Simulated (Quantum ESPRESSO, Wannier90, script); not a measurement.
# MnRh: do exchange couplings predict the energies of magnetic orders?, part 2 of 2

How well do couplings taken about one state of MnRh predict the energy of another order?

Quantum ESPRESSO, Wannier90 and TB2J; PBE, plane waves, collinear spins.

So far. Step 2 (Self-consistent run): The run ends ferromagnetic, in the typed pattern.

## Step 8: Order with parallel moments +

Level of this step: PBE plane-wave DFT, collinear spins, PseudoDojo norm-conserving scalar-relativistic potentials (Quantum ESPRESSO).

Each order is converged on its own, with no rigid moments, to test what the couplings predict.

Contents of order.in:

```
&control
  calculation = 'scf', prefix = 'w', outdir = './tmp', pseudo_dir = './pseudo'
/
&system
  ibrav = 0, nat = 2, ntyp = 2
  ecutwfc = 82
  occupations = 'smearing', smearing = 'fd', degauss = 0.003675
  nspin = 2
  starting_magnetization(1) = 0.350
/
&electrons
  conv_thr = 1e-07, mixing_beta = 0.25, mixing_mode = 'local-TF', electron_maxstep = 100
/
CELL_PARAMETERS angstrom
 3.04400000 0.00000000 0.00000000
 0.00000000 3.04400000 0.00000000
 0.00000000 0.00000000 3.04400000
ATOMIC_SPECIES
 Mn 1.0 Mn.upf
 Rh 1.0 Rh.upf
ATOMIC_POSITIONS crystal
 Mn 0.00000000 0.00000000 0.00000000
 Rh 0.50000000 0.50000000 0.50000000
K_POINTS automatic
 10 10 10 0 0 0
```

Run with:

```console
$ OMP_NUM_THREADS=1 mpirun -n 4 pw.x -nk 4 -in order.in > order.out
```

The log of the run:

```text
[excerpt: banner, timings and solver notes left out]
[banner, memory and clock lines left out]
     bravais-lattice index     =            0
     lattice parameter (alat)  =       5.7523  a.u.
     unit-cell volume          =     190.3402 (a.u.)^3
     number of atoms/cell      =            2
     number of atomic types    =            2
     number of electrons       =        32.00
[...]
xc contribution           =     -74.52091438 Ry
     ewald contribution        =    -324.62661960 Ry
     total magnetization       =     4.13 Bohr mag/cell
     absolute magnetization    =     4.21 Bohr mag/cell
     convergence has been achieved in  11 iterations
     XML data file, charge density, pseudopotentials, collected wavefunctions
                                        0.00s GPU  (     957 calls)
                                        0.00s GPU  (     957 calls)
[key lines of the parts left out:]
!    total energy              =    -452.44402374 Ry
the Fermi energy is    18.4661 ev
```

The job ended after 16 s (4 MPI ranks of Arm Neoverse V2, shared host).

The typed signs were kept, and the largest moment is 3.53 μB.

## Step 9: Order antiferro q=(1/2,1/2,1/2) +−

The next order is run with the same settings on a mesh of roughly like spacing.

Contents of order.in:

```
&control
  calculation = 'scf', prefix = 'w', outdir = './tmp', pseudo_dir = './pseudo'
/
&system
  ibrav = 0, nat = 4, ntyp = 3
  ecutwfc = 82
  occupations = 'smearing', smearing = 'fd', degauss = 0.003675
  nspin = 2
  starting_magnetization(1) = 0.350
  starting_magnetization(2) = -0.350
/
&electrons
  conv_thr = 1e-07, mixing_beta = 0.25, mixing_mode = 'local-TF', electron_maxstep = 100
/
CELL_PARAMETERS angstrom
 6.08800000 0.00000000 0.00000000
 3.04400000 3.04400000 0.00000000
 3.04400000 0.00000000 3.04400000
ATOMIC_SPECIES
 Mn1 1.0 Mn.upf
 Mn2 1.0 Mn.upf
 Rh 1.0 Rh.upf
ATOMIC_POSITIONS crystal
 Mn1 0.00000000 0.00000000 0.00000000
 Mn2 0.50000000 0.00000000 0.00000000
 Rh 0.75000000 0.50000000 0.50000000
 Rh 0.25000000 0.50000000 0.50000000
K_POINTS automatic
 10 10 10 0 0 0
```

The log of the run:

```text
[excerpt: banner, timings and solver notes left out]
[banner, memory and clock lines left out]
     bravais-lattice index     =            0
     lattice parameter (alat)  =      11.5047  a.u.
     unit-cell volume          =     380.6804 (a.u.)^3
     number of atoms/cell      =            4
     number of atomic types    =            3
     number of electrons       =        64.00
[...]
xc contribution           =    -149.09251594 Ry
     ewald contribution        =    -649.25323919 Ry
     total magnetization       =    -0.00 Bohr mag/cell
     absolute magnetization    =     7.68 Bohr mag/cell
     convergence has been achieved in  11 iterations
     XML data file, charge density, pseudopotentials, collected wavefunctions
                                        0.00s GPU  (    1129 calls)
                                        0.00s GPU  (    1129 calls)
[key lines of the parts left out:]
!    total energy              =    -904.87607747 Ry
the Fermi energy is    18.4780 ev
```

Elapsed: 92 s, on 4 MPI ranks; 6.1 min of CPU time.

The typed signs were kept, and the largest moment is 3.61 μB.

## Step 10: Order antiferro q=(0,1/2,1/2) +−

The next order is run with the same settings on a mesh of roughly like spacing.

This run holds the same structure in another cell (a 6.088 → 3.044 Å, b 4.305 → 6.088 Å, α 60.0 → 45.0°, β 45.0 → 90.0°, γ 45.0 → 90.0°).

order.in: that of step 9 with these lines changed.

```diff
@@ -15,5 +15,5 @@
 CELL_PARAMETERS angstrom
- 6.08800000 0.00000000 0.00000000
- 3.04400000 3.04400000 0.00000000
- 3.04400000 0.00000000 3.04400000
+ 3.04400000 0.00000000 0.00000000
+ 0.00000000 6.08800000 0.00000000
+ 0.00000000 3.04400000 3.04400000
 ATOMIC_SPECIES
@@ -24,6 +24,6 @@
  Mn1 0.00000000 0.00000000 0.00000000
- Mn2 0.50000000 0.00000000 0.00000000
- Rh 0.75000000 0.50000000 0.50000000
- Rh 0.25000000 0.50000000 0.50000000
+ Mn2 0.00000000 0.50000000 0.00000000
+ Rh 0.50000000 0.00000000 0.50000000
+ Rh 0.50000000 0.50000000 0.50000000
 K_POINTS automatic
- 10 10 10 0 0 0
+ 10 7 14 0 0 0
```

The log of the run:

```text
[excerpt: banner, timings and solver notes left out]
[banner, memory and clock lines left out]
     bravais-lattice index     =            0
     lattice parameter (alat)  =       5.7523  a.u.
     unit-cell volume          =     380.6804 (a.u.)^3
     number of atoms/cell      =            4
     number of atomic types    =            3
     number of electrons       =        64.00
[...]
xc contribution           =    -149.06002126 Ry
     ewald contribution        =    -649.25323919 Ry
     total magnetization       =     0.00 Bohr mag/cell
     absolute magnetization    =     7.93 Bohr mag/cell
     convergence has been achieved in  11 iterations
     XML data file, charge density, pseudopotentials, collected wavefunctions
                                        0.00s GPU  (    2501 calls)
                                        0.00s GPU  (    2501 calls)
[key lines of the parts left out:]
!    total energy              =    -904.88577033 Ry
the Fermi energy is    18.5694 ev
```

The job ended after 3 min (4 MPI ranks).

The typed signs were kept, and the largest moment is 3.64 μB.

## Step 11: The test

With E = −Σ J e·e over ordered pairs, the couplings give each order's energy by summing J times the product of the signs. Wavevectors q are fractions of the reciprocal vectors of the primitive cell. Both columns are counted from the first order, in meV a magnetic atom.

| order | largest moment (μB) | self-consistent | from the couplings |
| --- | --- | --- | --- |
| ferro + | 3.53 | 0.0 | 0.0 |
| antiferro q=(1/2,1/2,1/2) +− | 3.61 | 81.4 | 19.7 |
| antiferro q=(0,1/2,1/2) +− | 3.64 | 15.5 | -95.9 |

## Step 12: Results

| Property | Result |
| --- | --- |
| energy of antiferro q=(1/2,1/2,1/2) +− above the first order | 81.4 meV self-consistent, 19.7 meV from the couplings |
| energy of antiferro q=(0,1/2,1/2) +− above the first order | 15.5 meV self-consistent, -95.9 meV from the couplings |

**Reading.** For antiferro q=(1/2,1/2,1/2) +− the couplings predict 19.7 meV and the self-consistent runs give 81.4 meV, a ratio of 0.24. For antiferro q=(0,1/2,1/2) +− the couplings predict -95.9 meV and the self-consistent runs give 15.5 meV, the opposite sign. Of the orders run, ferro + lies lowest, which the couplings don't find. The couplings were taken on one mesh alone. The couplings reach to 7.5 Å, describe small rotations about one state, and rest on the on-site splitting alone; TB2J also has known faults with misplaced Wannier centres. Other orders than these were not tried.

[Logs and program files are shortened in this print: banners, set-up blocks, solver, clock and traceback lines can be left out without a mark of their own.]

[Logs are printed without paths, hosts, clocks, repeated set-up lines and the standing remarks that a program may print on its own settings, such as how far it seeks lower states.]

[Hosts, paths, dates, database ids (printed as entryN), source tags and the programs' standing remarks are cut or masked in the printed files.]

[Where a cell is said to come from a database of computed structures, the database is the Materials Project.]

[Lattice constants of own cells that a recipe calls measured were typed without a cited source.]

[This study's Quantum ESPRESSO runs used version 7.5.]
